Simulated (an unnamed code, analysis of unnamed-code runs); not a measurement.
# In_Li in LiF (Fm-3m): configuration coordinates and capture (+1/0)

How strongly does a change of charge at In_Li couple to the lattice of LiF (Fm-3m)? We take a cell of 64 host atoms with 1 Li taken out and 1 In put in, with the states relaxed beforehand.

Method: plane-wave PAW DFT, PBE; two charge states of a defect supercell on the line between their minima, with what follows for optical transitions and capture, in the unnamed code.

## Step 1: Starting point

The cell holds 64 atoms: 31 Li, 32 F and 1 In. Its edges and angles: a = 8.135 Å, b = 8.135 Å, c = 8.135 Å, α = 90.0°, β = 90.0°, γ = 90.0°. It derives from LiF (space group Fm-3m). Nearest the centre at fractional (0.500, 0.500, 0.500): In57 at 0.24 Å, F63 at 2.21 Å, F46 at 2.21 Å, F61 at 2.21 Å, F62 at 2.46 Å, F53 at 2.46 Å, F31 at 2.46 Å, Li44 at 2.96 Å.

Screening for the image-charge correction: ε∞ = 2.05, ε0 = 11.08, from a response run on this crystal (DFPT, PBE) at that run's own cell.

The cell's shortest repeat is 8.1 Å.

Found beforehand by place-levels on the two relaxed states: the level (+1/0) lies 4.45 eV above the valence top of a gap of 8.83 eV (PBE).

## Step 2: Charge 0 at its own minimum

This point is the zero of the line: the relaxed structure of the state that holds the electron.

cc1.q0.l0/input.yaml

```yaml
crystal:
  lattice:
    - [8.13496564, 0.0, 0.0]
    - [0.0, 8.13496564, 0.0]
    - [0.0, 0.0, 8.13496564]
  atoms:
    - { symbol: Li, position: [4.921433e-05, 0.00085913471, 0.00027770243] }
    - { symbol: Li, position: [-0.00138293644, 0.24607994844, 0.25081650578] }
    - { symbol: Li, position: [0.24771403724, 0.00217465661, 0.24796269144] }
    - { symbol: Li, position: [0.25058909363, 0.24608815763, -0.00115397477] }
    - { symbol: F, position: [0.00311436463, -0.00208303198, 0.24846678517] }
    - { symbol: F, position: [0.00313194511, 0.24741937198, 0.00336222993] }
    - { symbol: F, position: [0.24823381015, -0.00208169429, 0.00335554185] }
    - { symbol: F, position: [0.25148596456, 0.25248792582, 0.25172600746] }
    - { symbol: Li, position: [-0.00078182345, 0.00154714187, 0.50213756708] }
    - { symbol: Li, position: [-0.00130976856, 0.24963717317, 0.75163357939] }
    - { symbol: Li, position: [0.25068107332, 0.00214681702, 0.75482462024] }
    - { symbol: Li, position: [0.23194207288, 0.24479270471, 0.50448693757] }
    - { symbol: F, position: [0.00309064449, -0.00208589241, 0.75365772907] }
    - { symbol: F, position: [-0.00393177435, 0.23774678516, 0.49905700811] }
    - { symbol: F, position: [0.24574245582, 0.00225655043, 0.49941851816] }
    - { symbol: F, position: [0.24780638836, 0.24726407551, 0.75381963763] }
    - { symbol: Li, position: [-0.0007192223, 0.49904733094, -0.00048045275] }
    - { symbol: Li, position: [-0.0013672428, 0.75348686593, 0.24780966733] }
    - { symbol: Li, position: [0.23617603138, 0.49726807867, 0.23641401084] }
    - { symbol: Li, position: [0.24757675186, 0.75348871139, -0.0011234071] }
    - { symbol: F, position: [-0.00155627336, 0.50165966511, 0.24598066035] }
    - { symbol: F, position: [0.00313119744, 0.75276935575, 0.00337353277] }
    - { symbol: F, position: [0.24574767991, 0.50166425725, -0.00130963558] }
    - { symbol: F, position: [0.25335363518, 0.74740552793, 0.25359679502] }
    - { symbol: Li, position: [-0.0122985006, 0.50951288501, 0.49089694076] }
    - { symbol: Li, position: [-0.0013698652, 0.75021291139, 0.75492866157] }
    - { symbol: Li, position: [0.2317733055, 0.49686651151, 0.75642021814] }
    - { symbol: Li, position: [0.23605277838, 0.76416671701, 0.50405871641] }
    - { symbol: F, position: [-0.00394072741, 0.50196093942, 0.7637257679] }
    - { symbol: F, position: [-0.00164646124, 0.75519275439, 0.49932688658] }
    - { symbol: F, position: [0.19835459101, 0.48195258562, 0.52019738183] }
    - { symbol: F, position: [0.25121984425, 0.74956255994, 0.74888953798] }
    - { symbol: Li, position: [0.50189716041, 0.00154755816, -0.00055363231] }
    - { symbol: Li, position: [0.50425532647, 0.24477539734, 0.23217210548] }
    - { symbol: Li, position: [0.75459739676, 0.00214982843, 0.25092220286] }
    - { symbol: Li, position: [0.7513977276, 0.24962198809, -0.00108113833] }
    - { symbol: F, position: [0.49918120001, 0.00226408747, 0.24598745696] }
    - { symbol: F, position: [0.4988206745, 0.23773839553, -0.00370117622] }
    - { symbol: F, position: [0.75342372147, -0.00208945906, 0.00332913035] }
    - { symbol: F, position: [0.753596022, 0.24725969568, 0.24803429406] }
    - { symbol: Li, position: [0.49125613246, 0.01227457163, 0.49151309534] }
    - { symbol: Li, position: [0.50331093261, 0.2427274103, 0.75812328488] }
    - { symbol: Li, position: [0.75134697266, 0.00202433418, 0.75158020078] }
    - { symbol: Li, position: [0.75789063038, 0.24272266273, 0.50354944407] }
    - { symbol: F, position: [0.49887896507, 0.00445684111, 0.76341396333] }
    - { symbol: F, position: [0.51026967914, 0.22902461653, 0.51050787944] }
    - { symbol: F, position: [0.76318536487, 0.00446455963, 0.49911456509] }
    - { symbol: F, position: [0.75536712189, 0.24548269099, 0.75560564701] }
    - { symbol: Li, position: [0.49068878712, 0.50953027373, -0.01204773776] }
    - { symbol: Li, position: [0.50382114159, 0.76420711035, 0.23632061824] }
    - { symbol: Li, position: [0.75618034621, 0.49685916959, 0.2319900265] }
    - { symbol: Li, position: [0.75468868356, 0.75022508365, -0.001138257] }
    - { symbol: F, position: [0.51996285719, 0.48191281132, 0.19860326735] }
    - { symbol: F, position: [0.49908990962, 0.75519854946, -0.00139146112] }
    - { symbol: F, position: [0.76348027813, 0.50196387211, -0.00370816519] }
    - { symbol: F, position: [0.74864746585, 0.74955007721, 0.25146245045] }
    - { symbol: In, position: [0.48268625622, 0.51712004001, 0.48291555698] }
    - { symbol: Li, position: [0.50420501343, 0.76840780303, 0.75638953588] }
    - { symbol: Li, position: [0.75802129433, 0.49778145406, 0.7582548754] }
    - { symbol: Li, position: [0.75615781252, 0.76842659454, 0.5044506496] }
    - { symbol: F, position: [0.51015028636, 0.49139527826, 0.77125173348] }
    - { symbol: F, position: [0.51943791211, 0.80127112116, 0.51966590122] }
    - { symbol: F, position: [0.77100729018, 0.49136843637, 0.51041100697] }
    - { symbol: F, position: [0.75378467402, 0.75326146982, 0.75402028105] }
  host:
    repeats: [2, 2, 2]
    atoms:
      - { symbol: Li, position: [0.0, 0.0, 0.0] }
      - { symbol: Li, position: [0.0, 0.5, 0.5] }
      # ... 6 more atoms of the perfect host
basis:
  ecutwfc: 420
  xc_grid: 2
hamiltonian:
  xc: pbe
kpoints:
  mp_grid: { grid: [1, 1, 1] }
scf:
  occupations: { method: fermi_dirac, width: 0.01 }
  max_iter: 60
output:
  forces: true
  charged_corrections:
    epsilon: 2.05
    static_epsilon: 11.08
    defect_position: [0.5, 0.5, 0.5]
  eigenvalues: true
checkpoint:
  read: "../q0.relax_smeared.run"
  write: "../cc1.q0.l0.run"
  compress: false
  write_wavefunctions: false
  write_every: 100000
```

Launch:

```sh
$ dft run input.yaml --threads 4 --pin off --max-ram 7536MiB --backend cpu --events-out ev --progress --plain --runs-dir out
```

Numbers of over 12 decimals in the logs are rounded to 6 here.

The log of the run:

```text
[... repeated set-up lines and file paths are left out, and long positions are rounded to six places ...]
Engine: dft, aarch64-unknown-linux-gnu
Pseudopotentials: kind: paw
Pseudopotential: Li, paw, valence charge 3, recommended cutoff 420 eV (normal), Li.paw
Pseudopotential: F, paw, valence charge 7, recommended cutoff 420 eV (normal), F.paw
Pseudopotential: In, paw, valence charge 13, recommended cutoff 420 eV (normal), In.paw
Functional definition: PBE
  parameter kappa = 0.804
  parameter beta = 0.066725
  exchange = pbe_x(kappa = kappa, mu = beta*pi^2/3)
  correlation = pbe_c(beta = beta)
Crystal: 64 atoms, lattice volume = 538.353 Å³
Basis set: ecut = 420 eV, 10443 PW (Γ), exchange–correlation on 120×120×120 points (8 copies of the dense FFT grid, shifted against one another)
Bands: 229, of which v1, the nominal top of the filled ones, is band 165 counted from 1 (164 counted from 0)
Symmetry: 1 space group operations
Space group: P1 (ITA 1), of the structure as read, at distance tolerance 8.1e-5 Å
k-points: 1
Non-local potential: Li, projectors of the file, l = 0: 3, l = 1: 2, l = 2: 1
Non-local potential: F, projectors of the file, l = 0: 2, l = 1: 2, l = 2: 1
Non-local potential: In, projectors of the file, l = 0: 2, l = 1: 2, l = 2: 2, l = 3: 2
PAW form: soft (Blöchl's): semilocal exchange-correlation on the pseudo side does not see the compensation charge
PAW one-centre angular grid: Li, 110 points (default); XC on 64 Gauss nodes
PAW one-centre angular grid: F, 110 points (default); XC on 64 Gauss nodes
PAW one-centre angular grid: In, 590 points (default); XC on 64 Gauss nodes
Initial density: read from a saved state, or passed on in memory by an earlier SCF of this step, an earlier step, the calling program or the single point that the run made first
Stability of the state it starts from, as read at its close in the unpolarized treatment: not read negative (Ritz values of 1 − χ₀K, real part plus size of imaginary part, from 1.0 to 1.1, by its mixing steps under no symmetry)
Initial wavefunctions: those read from a saved state, or passed on in memory by an earlier step or the calling program
Functional: x = pbe(κ = 0.804, μ = 0.219515), c = pbe(β = 0.066725)
SCF iter   1: F=—  HF=-37904.148372 eV  |F-HF|=—  |Δ(HF+E_count)|=         —  Δρ=1.59e-6  dr2=9.74e-9  ethr=9.34e-12  ⟨swp⟩=4.0  Hψ=552  notcnv=0
preconditioner: auto → Resta (q_TF=auto, 2.515 Å⁻¹)  ε∞=2.8  [insulator: Δε(μ)=4.316 eV  Ē_g=19.794 eV  σ=0.010 eV  W_gap=1.00  n_scr=146 (ndim 8)  ℏωp=26.2 eV  f_vac=0.000  D(μ)=0.00/eV (n_scr^D=0)  ε∞_Penn≈2.8]
SCF iter   2: F=-37904.148372 eV  HF=-37904.148372 eV  |F-HF|=1.40e-9  |Δ(HF+E_count)|=   1.41e-9  Δρ=6.67e-7  dr2=2.35e-9  ethr=2.95e-12  ⟨swp⟩=3.0  Hψ=399  notcnv=0
SCF 1 converged in 2 iterations: F = -37904.148372 eV  dr2 = 2.35e-9
  greatest PAW one-centre occupation: 1.000 electrons in one spin orbital (limit 2), on the Li atom at site 24 (counted from 0), in its partial waves of l = 0
SCF converged after 2 iterations
Free energy (F): -37904.148372 eV
Harris-Foulkes:  -37904.148372 eV  (|F-HF|=1.40e-9)
Internal energy: -37904.148372 eV  (E = F + TS)
E sigma→0 (E₀):  -37904.148372 eV
Fermi energy:    7.729547 eV
--- Per-component energies (eV) ---
  E_band       = -3670.078872
  E_kinetic    = 7607.345293
  E_local      = -21547.069230  (includes V_loc(G=0)·N_el)
  E_nonlocal   = 1692.613527
  E_hartree    = 7623.867356
  E_xc         = -3146.808417
  E_vxc        = -3859.288571  (∫ρ·V_xc dr)
  E_paw        = -11226.309738  (= ΣΔE_a)
  E_vpaw       = -2811.484591  (= ΣTr[D̂ρ^β])
  E_aug_tail   = 0.069239  (compensation charges beyond the density's cutoff)
  E_ewald      = -18907.856401
  E_smearing   = -0.000000  (= −TS)
  E_closure    = 0.000000  (closes the sum)
  Σ components = -37904.148372   (vs F -37904.148372, Δ=0.00e0)
--- Forces (eV/Å), atoms counted from 1 ---
  atom   1  Li    -0.00025319     0.00006601    -0.00018594
  atom   2  Li     0.00013653    -0.00015425     0.00012943
  [... 28 atoms left out ...]
  atom  31  F      0.00043491    -0.00255643     0.00019284
  [... 10 atoms left out ...]
  atom  42  Li    -0.00011230     0.00046562    -0.00002503
  [... 1 atom left out ...]
  atom  44  Li    -0.00009036     0.00053547    -0.00014250
  [... 1 atom left out ...]
  atom  46  F     -0.00109456     0.00138370    -0.00110108
  [... 6 atoms left out ...]
  atom  53  F      0.00019499    -0.00239726     0.00003736
  [... 3 atoms left out ...]
  atom  57  In     0.00251081    -0.00029030     0.00245217
  [... 1 atom left out ...]
  atom  59  Li    -0.00043698    -0.00033357    -0.00040558
  [... 1 atom left out ...]
  atom  61  F     -0.00078874    -0.00092390     0.00030928
  atom  62  F      0.00100714     0.00233634     0.00089468
  atom  63  F      0.00036429    -0.00062731    -0.00100838
  [... 1 atom left out ...]
  max |Σ_I F_I| component: 4.37e-4 eV/Å
--- Band table (eV) ---
  k-point 0: bands = ["-39.9143", "-39.9081", "-39.9064", "-39.7435", [... 221 left out ...] "18.4416", "18.4417", "18.6271", "18.6377"]
```

Wall time 1.9 s (4 threads of Arm Neoverse V2, shared host); peak memory 0.67 GiB; 6.3 s of CPU time.

## Step 3: The two energy curves

To see how much energy the lattice takes up, both states are solved on one line of structures that joins their minima and runs past them.

Structures on the straight line R(λ) = R₀ + λ (R₁ − R₀), with the centre of mass held: λ = 0 is the minimum of charge 0, λ = 1 that of charge +1. Each run starts from a saved state.

One of them, charge +1, moment 1, at λ = -0.5:

The input cc1.qp1_M1.lm0.5/input.yaml repeats cc1.q0.l0/input.yaml but for the atoms, which stand at λ = -0.5, and these sections:

```yaml
total_charge: 1
magnetization:
  spin_polarized: true
  initial_magnetization: 1
  spin_locking: { lock_magnetization: hard }
output:
  forces: true
  charged_corrections:
    epsilon: 2.05
    static_epsilon: 11.08
    defect_position: [0.5, 0.5, 0.5]
checkpoint:
  read: "../qp1_M1.relax_smeared.run"
  write: "../cc1.qp1_M1.lm0.5.run"
  compress: false
  write_wavefunctions: false
  write_every: 100000
```

The log of the run:

```text
[...]
Warning: checkpoint.read: the run can stay near the saved state's solution: 64 site(s) moved relative to the saved geometry (max |Δs| = 4.227e-2 fractional); [...]
[...]
Crystal: 64 atoms, lattice volume = 538.353 Å³
Basis set: ecut = 420 eV, 10443 PW (Γ), exchange–correlation on 120×120×120 points (8 copies of the dense FFT grid, shifted against one another)
[...]
E_corr1          = +1.224946  (monopole, q²α_M/2εL)
  F Makov-Payne    = n/a  (the rows are of the electrons' constant alone; dft place-levels tells what screens the charge)
  no potential alignment in this run, which stands beside a crystal: run the host's input off dft write-host-input, and read the two finished runs by dft place-levels (neither reads a slab, a wire or a sheet, whose cell leaves a vacuum)
--- Band table (eV) ---
[...]
[key lines of the parts left out:]
SCF converged after 11 iterations
Magnetization: 1.0000 μB (165.0000 up, 164.0000 down)
Free energy (F): -37907.689072 eV
Fermi energy:    3.109642 (↑ 5.315863, ↓ 2.533108) eV
```

Run time: 9.4 s. Hardware: 4 threads; peak memory 1 GiB.

One of them, charge 0, at λ = -0.5:

The input cc1.q0.lm0.5/input.yaml has the atoms of cc1.qp1_M1.lm0.5/input.yaml; these sections differ:

```yaml
checkpoint:
  read: "../q0.relax_smeared.run"
  write: "../cc1.q0.lm0.5.run"
  compress: false
  write_wavefunctions: false
  write_every: 100000
```

Left out against it: total_charge and magnetization.

The log of the run:

```text
[...]
Crystal: 64 atoms, lattice volume = 538.353 Å³
Basis set: ecut = 420 eV, 10443 PW (Γ), exchange–correlation on 120×120×120 points (8 copies of the dense FFT grid, shifted against one another)
Bands: 229, of which v1, the nominal top of the filled ones, is band 165 counted from 1 (164 counted from 0)
Symmetry: 1 space group operations
[...]
k-points: 1
[...]
atom  53  F     -0.33585536     0.28785635     1.02511309
  [... 3 atoms left out ...]
  atom  57  In     0.36951856    -0.33669671     0.36833559
  [... 1 atom left out ...]
  atom  59  Li     0.19444047    -0.00940094     0.19503438
  [... 1 atom left out ...]
  atom  61  F     -0.21202240     0.18558969    -0.65533851
  atom  62  F     -0.32612406    -1.00766720    -0.32652427
  atom  63  F     -0.65453470     0.18661272    -0.21225579
  [... 1 atom left out ...]
  max |Σ_I F_I| component: 3.59e-4 eV/Å
--- Band table (eV) ---
[...]
[key lines of the parts left out:]
SCF converged after 9 iterations
Free energy (F): -37903.792113 eV
Fermi energy:    6.793560 eV
```

Run time: 3.7 s. Hardware: 4 threads; peak memory 0.71 GiB; 13 s of CPU time.

Energies over each state's lowest point (eV):

```
    λ  Q (amu½ Å)  charge +1, moment 1  charge 0
 -0.5      -1.948               2.4703    0.3563
-0.25      -0.974               1.6726    0.0863
    0       0.000               1.0358    0.0000
 0.25       0.974               0.5600    0.0788
  0.5       1.948               0.2382    0.2945
 0.75       2.922               0.0572    0.6117
    1       3.896               0.0000    0.9933
 1.25       4.871               0.0529    1.4110
  1.5       5.845               0.2115    1.8550
```

The 18 points took 1.8 min together, 4 s each at the median.

On a common scale the upper curve is charge +1 with an electron at the conduction bottom, so its minimum is set 4.37 eV (gap less level) over that of charge 0.

## Step 4: Analysis of the line

Each curve is fitted by a parabola E = ½ Ω² Q² through its own minimum; ħΩ is the phonon energy of the one effective mode and S = relaxation energy / ħΩ its Huang–Rhys factor.

ΔQ = 3.896 amu½ Å, ΔR = 0.788 Å, so the mode's mass is 24.5 amu. Point groups read at 0.1 Å tolerance: 3m (lower state), m-3m (upper state).

```
              state  ħΩ (meV)  relaxation energy (eV)      S  largest miss of the parabola (meV)
charge +1, moment 1      24.4                   1.036  42.53                                57.7
           charge 0      22.0                   0.993  45.10                               136.0
```

The fit is rough: for the upper state it misses by up to 58 meV, the two points next to the minimum give ħΩ = 22 meV, and relaxation energy and ΔQ alone give 24 meV; for the lower state it misses by up to 136 meV, the two points next to the minimum give ħΩ = 27 meV, and relaxation energy and ΔQ alone give 23 meV.

Move from the lower to the upper state's minimum by atom:

```
atom   x (Å)   y (Å)   z (Å)   size
 F53  -0.175   0.159   0.225  0.326
 F31   0.225   0.159  -0.173  0.325
 F62  -0.170  -0.210  -0.170  0.319
In57   0.133  -0.120   0.133  0.223
 F46  -0.096   0.003  -0.096  0.136
Li25   0.092  -0.061   0.066  0.129
Li49   0.066  -0.061   0.092  0.129
 F63   0.009   0.083  -0.095  0.126
 F61  -0.095   0.082   0.008  0.126
Li41   0.062  -0.081   0.061  0.119
 F48  -0.064   0.063  -0.064  0.110
 F55  -0.085   0.000   0.023  0.088
```

[end of part 1 of 3]

[Logs are printed without paths, hosts, clocks, repeated set-up lines and the standing remarks that a program may print on its own settings, such as how far it seeks lower states.]

[Hosts, paths, dates, database ids (printed as entryN), source tags and the programs' standing remarks are cut or masked in the printed files.]

[For some hosts the program warned that the k-mesh of the response run may be too coarse for force constants and the static dielectric constant; such warnings are not shown here.]
